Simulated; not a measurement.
**ZrSe2 (model structure): convergence and level of theory in optics**

Aim: to see which settings the spectrum of ZrSe2 (model structure) depends on, and what each costs. The cell was made here by substitution or stacking, whether or not such a phase is known.

Main program and level: unnamed code; DFT, PBE, plane-wave PAW, default files, scalar-relativistic, independent-particle optical response without local fields.

**1. The structure**

The cell holds 3 atoms: 1 Zr and 2 Se. Its edges and angles: a = 3.655 Å, b = 3.655 Å, c = 30.136 Å, α = 90.0°, β = 90.0°, γ = 120.0°. All Ti replaced by Zr in a single layer of TiSe2. Vacuum lies along c. The height across the vacuum is the one that the program set for its solve, not the one typed.

**2. Relaxation**

The structure was built or cut out here, so it is relaxed before any spectrum is computed.

This step: DFT, PBE, plane-wave PAW, default files, scalar-relativistic, relaxation.

Input file input.yaml:

```yaml
crystal:
  lattice:
    - [3.65534, 0.0, 0.0]
    - [-1.82767, 3.1656173, 0.0]
    - [0.0, 0.0, 19.0644416]
  atoms:
    - { symbol: Zr, position: [0.33333333, 0.66666667, 0.5] }
    - { symbol: Se, position: [0.0, 0.0, 0.58308312] }
    - { symbol: Se, position: [0.66666667, 0.33333333, 0.41691688] }
  periodic: [true, true, false]
kpoints:
  mp_grid: { grid: [8, 8, 1] }
scf:
  occupations: { method: fermi_dirac, width: 0.05 }
hamiltonian:
  xc: pbe
  pseudopotentials: { kind: paw }
output:
  forces: true
  stress: true
relax:
  f_tol: 0.02
  max_steps: 50
  cell: {}
```

The run is started by

```console
> dft run input.yaml --threads 4 --pin off --max-ram 8192MiB --backend cpu --events-out ev --progress --plain --runs-dir out
```

Numbers of over 12 decimals in the logs are rounded to 6 here.

Output:

```text
[...]
F+E_penalty+E_count = -15126.05863685 eV   max|allowed force component| = 3.024e-4 eV/Å   (the final SCF, on the basis selected at the relaxed cell)
  cell:  # Å, volume = 377.0488 Å³
    - [3.800954, 0.0, 0]
    - [-1.900477, 3.291723, 0]
    - [0, 0, 30.135733]
  atoms:
    - { symbol: Zr, position: [0.333333, 0.666667, 0.316310] }
    - { symbol: Se, position: [0, 0, 0.368772] }
    - { symbol: Se, position: [0.666667, 0.333333, 0.263848] }
[key lines of the parts left out:]
SCF converged after 8 iterations
Free energy (F): -15126.058637 eV
Fermi energy:    -5.389884 eV
P = ½ c Tr σ = -0.0030 N/m
```

Wall time 5.4 s (4 threads of AMD EPYC 9R45, shared host); peak memory 0.79 GiB; 17 s of CPU time.

With the open boundary the program solves in a cell lengthened to 30.1 Å along the normal; volumes below are of that cell.

Relaxation path:

```csv
step,energy less that of the first step (eV),largest force component (eV/Å),volume (Å³)
1,0.0000,0.7093,348.71
2,-0.0388,0.9389,374.39
3,-0.1339,0.0038,382.47
4,-0.1371,0.0036,377.60
5,-0.1371,0.0002,377.05
6*,-0.1378,0.0003,377.05
```

Relaxation steps marked * repeat the geometry before them on a plane-wave basis chosen anew for their cell, so energy and pressure can jump there.

Forces are held to the 12 operations that the run works with; a distortion that breaks them can't arise in this run.

```
cell as run  before  after  change
      a (Å)   3.655  3.801  +4.0 %
      b (Å)   3.655  3.801  +4.0 %
```

Final coordinates:

```cif
data_structure
_symmetry_space_group_name_H-M 'P 1'
_symmetry_Int_Tables_number 1
_cell_length_a 3.8010
_cell_length_b 3.8010
_cell_length_c 30.1357
_cell_angle_alpha 90.000
_cell_angle_beta 90.000
_cell_angle_gamma 120.000
_cell_volume 377.05
loop_
_atom_site_label
_atom_site_type_symbol
_atom_site_fract_x
_atom_site_fract_y
_atom_site_fract_z
_atom_site_occupancy
Zr1 Zr 0.33333 0.66667 0.31631 1
Se2 Se 0.00000 0.00000 0.36877 1
Se3 Se 0.66667 0.33333 0.26385 1
```

The relaxation ends with a largest force component of 3.0e-4 eV/Å.

**3. Spectrum**

The spectrum is a sum over vertical transitions between filled and empty bands at the fixed density, so many empty bands are needed.

This step: DFT, PBE, plane-wave PAW, default files, scalar-relativistic, independent-particle optical response without local fields.

Input file input.yaml:

```yaml
crystal:
  lattice:
    - [3.8009539186, 0.0, 0.0]
    - [-1.9004769593, 3.2917226521, 0.0]
    - [0.0, 0.0, 18.16]
  atoms:
    - { symbol: Zr, position: [0.3333333333, 0.6666666667, 0.5] }
    - { symbol: Se, position: [0.0, 0.0, 0.5870583617] }
    - { symbol: Se, position: [0.6666666667, 0.3333333333, 0.4129416383] }
kpoints:
  mp_grid: { grid: [8, 8, 1] }
scf:
  occupations: { method: fixed }
hamiltonian:
  xc: pbe
  pseudopotentials: { kind: paw }
output:
  optics:
    e_range: [0, 20]
    de: 0.05
    sigma: 0.1
    nscf_kmesh: { grid: [15, 15, 1] }
    bands: { spectra_wanted_up_to: 20 }
```

Output:

```text
[...]
Crystal: 3 atoms, lattice volume = 227.212 Å³
Basis set: ecut = 420 eV, 4417 PW (Γ)
Bands: 27, of which v1, the nominal top of the filled ones, is band 22 counted from 1 (21 counted from 0)
[...]
k-points: 10 of 64
[...]
SCF 1 converged in 9 iterations: F = -15126.058669 eV  dr2 = 5.40e-13
[...]
SCF converged after 9 iterations
Free energy (F): -15126.058669 eV
[...]
Fermi energy:    -0.770819 eV
[...]
(head of the table of spectra)
# eps_inf(xx yy zz) = 6.247714 6.247714 3.356931
# eps_inf_bands = all
# eps_inf_summed_bands(xx yy zz) = 6.237851 6.237851 3.347150
# eps_inf_completed(xx yy zz) = 6.247714 6.247714 3.356931
# k_sum = mesh_cells
# eps2_relative_error = 0.0006
# eps_inf_relative_error = 0.0038
# f_sum_n_eff(xx yy zz) = 22.882607 22.882607 22.886455 of n_electrons = 44.000000
# f_sum_n_eff_momentum_only(xx yy zz) = 21.520221 21.520221 21.513221
# n_bands = 96
# n_bands_set_by = photon_energy
# valid_up_to_ev = 25.919123
# evaluated_top_ev = 79.450000
# all_electron_strengths = true
# band_completion = completed
# lanczos_steps = 5
# wanted_up_to_ev = 20.000000
# change_inside_cells = 0.0003 (estimated)
```

Run time: 14 s. Hardware: 4 threads; peak memory 1.5 GiB.

Numbers from this step:

| Property | Result |
| --- | --- |
| static polarisability along x | 7.584 Å |
| onset (0.5 % absorbance, or the direct gap if higher) | 1.126 eV |
| strongest absorbance peak | 1.796 eV |
| peak absorbance | 19.52 % |
| least direct gap on the mesh | 1.126 eV |
| bands summed | 96 |
| spectra valid up to | 25.92 eV |
| program's estimate of the k-sum error in Im epsilon | 0.06 % |
| electrons in the f-sum | 22.88 |

The absorbance of the free sheet, E ∥ x or y has structure finer than the step of the table below, so its rows give means over 1 eV, whole bins alone (the curve runs from 0 to 20 eV). Peaks (eV: height): 1.8: 19.5, 4.3: 16.5, 5.7: 16.1, 8.3: 13.6, 9.4: 11.4, 11.2: 10.6, 11.9: 9.98.

Table of absorbance of the free sheet, E ∥ x or y by photon energy; means over each step:

photon energy (eV), absorbance of the free sheet, E ∥ x or y (%) and a bar:
```
        1        1.6 
        2       10.7 #####################
        3        3.0 ####
        4        9.7 ##################
        5       15.0 ##############################
        6       11.4 ######################
        7        7.0 ############
        8        9.1 #################
        9        9.1 #################
       10        8.0 ##############
       11        8.5 ################
       12        8.3 ###############
       13        6.5 ###########
       14        4.9 ########
       15        4.1 ######
       16        2.6 ###
       17        2.1 #
       18        1.9 #
       19        1.4
```

**4. Functional PBEsol**

The cell stays as it is, so only the potential changes with the functional.

This step: DFT, PBEsol, plane-wave PAW, default files, scalar-relativistic, independent-particle optical response without local fields.

Edit input.yaml of step 3 so:

```diff
@@ -14,3 +14,3 @@
 hamiltonian:
-  xc: pbe
+  xc: pbesol
   pseudopotentials: { kind: paw }
```

Output:

```text
[...]
Crystal: 3 atoms, lattice volume = 227.212 Å³
Basis set: ecut = 420 eV, 4417 PW (Γ)
Bands: 27, of which v1, the nominal top of the filled ones, is band 22 counted from 1 (21 counted from 0)
[...]
k-points: 10 of 64
[...]
SCF 1 converged in 9 iterations: F = -14980.984188 eV  dr2 = 5.33e-12
[...]
SCF converged after 9 iterations
Free energy (F): -14980.984188 eV
[...]
Fermi energy:    -0.822844 eV
[...]
(head of the table of spectra)
# eps_inf(xx yy zz) = 6.485114 6.485114 3.376004
# eps_inf_bands = all
# eps_inf_summed_bands(xx yy zz) = 6.475280 6.475280 3.366259
# eps_inf_completed(xx yy zz) = 6.485114 6.485114 3.376004
# k_sum = mesh_cells
# eps2_relative_error = 0.0006
# eps_inf_relative_error = 0.0038
# f_sum_n_eff(xx yy zz) = 22.889331 22.889331 22.895604 of n_electrons = 44.000000
# f_sum_n_eff_momentum_only(xx yy zz) = 21.546741 21.546741 21.538382
# n_bands = 96
# n_bands_set_by = photon_energy
# valid_up_to_ev = 25.910343
# evaluated_top_ev = 79.300000
# all_electron_strengths = true
# band_completion = completed
# lanczos_steps = 5
# wanted_up_to_ev = 20.000000
# change_inside_cells = 0.0003 (estimated)
```

Run time: 13 s. Hardware: 4 threads; peak memory 1.5 GiB.

Numbers from this step:

```
static polarisability along x                         : 7.927 Å
onset (0.5 % absorbance, or the direct gap if higher) : 1.089 eV
strongest absorbance peak                             : 1.760 eV
peak absorbance                                       : 19.73 %
least direct gap on the mesh                          : 1.089 eV
spectra valid up to                                   : 25.91 eV
electrons in the f-sum                                : 22.89
```

The absorbance of the free sheet has structure finer than the step of the table below, so its rows give means over 1 eV, whole bins alone (the curve runs from 0 to 20 eV). Peaks (eV: height): base run 1.8: 19.5, 4.3: 16.5, 5.7: 16.1, 8.3: 13.6, 9.4: 11.4, 11.2: 10.6, 11.9: 9.98; functional PBEsol 1.8: 19.7, 4.3: 16.5, 5.7: 16.1, 8.3: 13.5, 9.4: 11.2, 11.2: 10.8.

The runs together. Absorbance of the free sheet against photon energy; means over each step:

```csv
photon energy (eV),base run (%),functional PBEsol (%)
1,1.57,1.90
2,10.7,10.7
3,2.99,3.05
4,9.65,9.75
5,15.0,15.0
6,11.4,11.5
7,7.02,7.31
8,9.14,9.45
9,9.15,9.16
10,7.96,7.70
11,8.51,8.45
12,8.28,8.03
13,6.48,6.33
14,4.94,4.87
15,4.11,4.00
16,2.59,2.49
17,2.07,2.02
18,1.90,1.88
19,1.40,1.39
```

The static polarisability goes from 7.58 to 7.93 Å, the least direct gap goes from 1.13 to 1.09 eV, the onset goes from 1.13 to 1.09 eV and the strongest peak goes from 1.80 to 1.76 eV, at about the same cost.

**5. Sum at the mesh points, 14×14×1**

How good is the plain sum over mesh points?

This step: DFT, PBE, plane-wave PAW, default files, scalar-relativistic, independent-particle optical response without local fields.

Edit input.yaml of step 4 so:

```diff
@@ -14,3 +14,3 @@
 hamiltonian:
-  xc: pbesol
+  xc: pbe
   pseudopotentials: { kind: paw }
@@ -21,3 +21,4 @@
     sigma: 0.1
-    nscf_kmesh: { grid: [15, 15, 1] }
+    nscf_kmesh: { grid: [14, 14, 1] }
+    kdotp_interpolation: "off"
     bands: { spectra_wanted_up_to: 20 }
```

Output:

```text
[...]
Crystal: 3 atoms, lattice volume = 227.212 Å³
Basis set: ecut = 420 eV, 4417 PW (Γ)
Bands: 27, of which v1, the nominal top of the filled ones, is band 22 counted from 1 (21 counted from 0)
[...]
k-points: 10 of 64
[...]
SCF 1 converged in 9 iterations: F = -15126.058669 eV  dr2 = 5.40e-13
[...]
SCF converged after 9 iterations
Free energy (F): -15126.058669 eV
[...]
Fermi energy:    -0.770819 eV
[...]
(head of the table of spectra)
# eps_inf(xx yy zz) = 6.350940 6.350940 3.357175
# eps_inf_bands = all
# eps_inf_summed_bands(xx yy zz) = 6.341068 6.341068 3.347393
# eps_inf_completed(xx yy zz) = 6.350940 6.350940 3.357175
# k_sum = mesh_points (output.optics.kdotp_interpolation: off)
# eps_inf_relative_error = 0.0207
# f_sum_n_eff(xx yy zz) = 22.887326 22.887326 22.883300 of n_electrons = 44.000000
# f_sum_n_eff_momentum_only(xx yy zz) = 21.529179 21.529179 21.514498
# n_bands = 96
# n_bands_set_by = photon_energy
# valid_up_to_ev = 25.919123
# evaluated_top_ev = 79.350000
# all_electron_strengths = true
# band_completion = completed
# lanczos_steps = 5
# wanted_up_to_ev = 20.000000
```

It took 5.1 s on 4 threads; peak memory 0.88 GiB.

This step gave:

| Property | Result |
| --- | --- |
| static polarisability along x | 7.733 Å |
| least direct gap on the mesh | 1.126 eV |
| spectra valid up to | 25.92 eV |

The sum runs over mesh points 0.14 Å⁻¹ apart with no interpolation, so peaks are partly noise of the mesh and static values carry its error.

The absorbance of the free sheet has structure finer than the step of the table below, so its rows give means over 1 eV, whole bins alone (the curve runs from 0 to 20 eV). Peaks (eV: height): base run 1.8: 19.5, 4.3: 16.5, 5.7: 16.1, 8.3: 13.6, 9.4: 11.4, 11.2: 10.6, 11.9: 9.98; sum at the mesh points, 14×14×1 1.8: 18.0, 2.2: 15.0, 4.5: 16.9, 5.1: 18.7, 5.7: 18.4, 6.0: 14.6, 9.6: 14.2.

The runs together. Absorbance of the free sheet against photon energy; means over each step:

| photon energy (eV) | base run (%) | sum at the mesh points, 14×14×1 (%) |
| --- | --- | --- |
| 1 | 1.57 | 1.89 |
| 2 | 10.7 | 10.8 |
| 3 | 2.99 | 2.65 |
| 4 | 9.65 | 9.60 |
| 5 | 15.0 | 15.0 |
| 6 | 11.4 | 11.4 |
| 7 | 7.02 | 6.93 |
| 8 | 9.14 | 9.15 |
| 9 | 9.15 | 8.86 |
| 10 | 7.96 | 8.16 |
| 11 | 8.51 | 8.64 |
| 12 | 8.28 | 8.28 |
| 13 | 6.48 | 6.30 |
| 14 | 4.94 | 5.00 |
| 15 | 4.11 | 4.14 |
| 16 | 2.59 | 2.59 |
| 17 | 2.07 | 2.07 |
| 18 | 1.90 | 1.92 |
| 19 | 1.40 | 1.39 |

The static polarisability goes from 7.58 to 7.73 Å and the least direct gap stays at 1.13 eV, in 37 % of the base run's time.

**6. A changed input**

In this try the input is made faulty on purpose, to show what that does.

Edit input.yaml of step 5 so:

```diff
@@ -13,2 +13,4 @@
   occupations: { method: fixed }
+  max_iter: 2
+  convergence: { accept_max_iter: true }
 hamiltonian:
@@ -21,4 +23,3 @@
     sigma: 0.1
-    nscf_kmesh: { grid: [14, 14, 1] }
-    kdotp_interpolation: "off"
+    nscf_kmesh: { grid: [15, 15, 1] }
     bands: { spectra_wanted_up_to: 20 }
```

Output:

```text
Warning: scf.convergence.dr2_threshold = 1e-7 eV is looser than 1e-11 eV, the default for `output.optics` on PAW and all-electron files, and scf.convergence.accept_max_iter lets an SCF close with it unmet: empty levels that such a close leaves unsettled move lines of the spectra; remove scf.convergence.accept_max_iter, and set scf.convergence.dr2_threshold to the tightest value that every SCF of the run reaches
settings of this run that can trade accuracy for cost: scf.convergence.accept_max_iter: true. Do not mix this run's numbers with those of runs without the same settings; the input reference describes each key
Engine: dft, x86_64-unknown-linux-gnu
Pseudopotentials: kind: paw
Pseudopotential: Zr, paw, valence charge 12, recommended cutoff 420 eV (normal), Zr.paw
Pseudopotential: Se, paw, valence charge 16, recommended cutoff 420 eV (normal), Se.paw
Functional definition: PBE
  parameter kappa = 0.804
  parameter beta = 0.066725
  exchange = pbe_x(kappa = kappa, mu = beta*pi^2/3)
  correlation = pbe_c(beta = beta)
Crystal: 3 atoms, lattice volume = 227.212 Å³
Basis set: ecut = 420 eV, 4417 PW (Γ)
Bands: 27, of which v1, the nominal top of the filled ones, is band 22 counted from 1 (21 counted from 0)
Symmetry: 12 space group operations
Space group: P-3m1 (ITA 164), of the structure as read, at distance tolerance 6.1e-5 Å
k-points: 10 of 64
Non-local potential: Zr, projectors of the file, l = 0: 3, l = 1: 2, l = 2: 2, l = 3: 2
Non-local potential: Se, projectors of the file, l = 0: 2, l = 1: 2, l = 2: 3, l = 3: 1
PAW form: soft (Blöchl's): semilocal exchange-correlation on the pseudo side does not see the compensation charge
PAW one-centre angular grid: Zr, 590 points (default); XC on 64 Gauss nodes
PAW one-centre angular grid: Se, 590 points (default); XC on 64 Gauss nodes
Initial density: superposition of atomic densities (neutral atoms: chi_scale 0, normalization atom), corrected by the library's trained network
Initial wavefunctions: pseudopotential atomic-orbital guess
Functional: x = pbe(κ = 0.804, μ = 0.219515), c = pbe(β = 0.066725)
SCF iter   1: F=—  HF=-15126.057417 eV  |F-HF|=—  |Δ(HF+E_count)|=         —  Δρ=7.42e-4  dr2=1.59e-3  ethr=1.77e-3  ⟨swp⟩=10.2  Hψ=2780  notcnv=0
preconditioner: auto → Resta (q_TF=auto, 2.075 Å⁻¹)  ε∞=2.6  [insulator: Δε(μ)=0.506 eV  Ē_g=7.735 eV  n_scr=40 (ndim 8)  ℏωp=9.9 eV  f_vac=0.646  ε∞_Penn≈2.6  vacuum switching on, ρ_ref=4.3e-3 e/Å³]
SCF iter   2: F=-15126.058562 eV  HF=-15126.057960 eV  |F-HF|=6.02e-4  |Δ(HF+E_count)|=   5.43e-4  Δρ=4.21e-4  dr2=3.26e-4  ethr=3.61e-6  ⟨swp⟩=4.9  Hψ=1353  notcnv=0
stopped at the declared iteration budget: scf.max_iter = 2 spent with dr2 = 3.3e-4 eV against the standard gate 1.0e-7 eV (scf.convergence.accept_max_iter; the run is reported unconverged — every observable carries the unconverged density's error)
SCF 1 stopped at its iteration budget after 2 iterations (unconverged): F = -15126.058562 eV  dr2 = 3.26e-4
  greatest PAW one-centre occupation: 1.000 electrons in one spin orbital (limit 2), on the Se atom at site 2 (counted from 0), in its partial waves of l = 2
NSCF: frozen V_eff on 27 k-points
NSCF: frozen V_eff on 1 k-points
[...]
output.optics: what the bands over the 96 summed would add to eps1, eps2 and the energy-loss function is held between a lower and an upper bound (5 Lanczos steps). eps1, eps2 and their loss function (loss_summed_bands) are given on every row as the summed bands alone make them. Along an axis, on a row where the two bounds hold the loss function to about 1 % of the greater of itself and 0.5 % of |1/eps|, its cell (loss_completed) is given, with the completed eps1 and eps2 that it is formed of (a cell that is left empty reads nan in the table and null in the record). The two bounds hold it so along every axis on all 401 rows up to 20.000 eV. [rest of the remark cut]
SCF stopped at the declared iteration budget after 2 iterations (unconverged)
Free energy (F): -15126.058562 eV
Harris-Foulkes:  -15126.057960 eV  (|F-HF|=6.02e-4)
Internal energy: -15126.058562 eV  (E = F + TS)
E sigma→0 (E₀):  -15126.058562 eV
Fermi energy:    -0.736781 eV
--- Per-component energies (eV) ---
  E_band       = -1308.492845
  E_kinetic    = 569.033610
  E_local      = -27951.880996  (includes V_loc(G=0)·N_el)
  E_nonlocal   = -1114.035174
  E_hartree    = 13607.510585
  E_xc         = -370.614465
  E_vxc        = -387.839280  (∫ρ·V_xc dr)
  E_paw        = -6775.364346  (= ΣΔE_a)
  E_vpaw       = 359.554539  (= ΣTr[D̂ρ^β])
  E_aug_tail   = -0.001171  (compensation charges beyond the density's cutoff)
  E_ewald      = 6909.293394
  E_smearing   = -0.000000  (= −TS)
  E_closure    = -0.000000  (closes the sum)
  Σ components = -15126.058562   (vs F -15126.058562, Δ=0.00e0)
--- Band table (eV; the first three rows and the last of 10) ---
  k-point 0: bands = [... 18 lower, -3.2220, -1.8424, -0.7368, -0.7368, 0.3844, 0.3844, 0.9744, 3.7474, ... 1 higher]
  k-point 1: bands = [... 18 lower, -3.1513, -1.8004, -1.5201, -1.1941, 0.4263, 0.8900, 1.2910, 3.0368, ... 1 higher]
  k-point 2: bands = [... 18 lower, -3.2082, -3.0490, -1.6816, -1.5048, 0.1309, 1.4706, 1.7290, 2.9361, ... 1 higher]
  k-point 9: bands = [... 18 lower, -3.6118, -2.9512, -2.8918, -2.4776, 0.9311, 1.7137, 1.7953, 3.3672, ... 1 higher]
settings of this run that can trade accuracy for cost: scf.convergence.accept_max_iter: true. Do not mix this run's numbers with those of runs without the same settings; the input reference describes each key
```

Run time: 13 s. Hardware: 4 threads; peak memory 1.5 GiB.

The run stopped without converging, so none of its numbers is a property of the system.

The fault put into the input: a ground state stopped after two or three iterations (scf.convergence = {"accept_max_iter": true}).

The base run's input doesn't have this fault.

(Part 1 of 2 ends here.)

[Logs are printed without paths, hosts, clocks, repeated set-up lines and the standing remarks that a program may print on its own settings, such as how far it seeks lower states.]

[Hosts, paths, dates, database ids (printed as entryN), source tags and the programs' standing remarks are cut or masked in the printed files.]
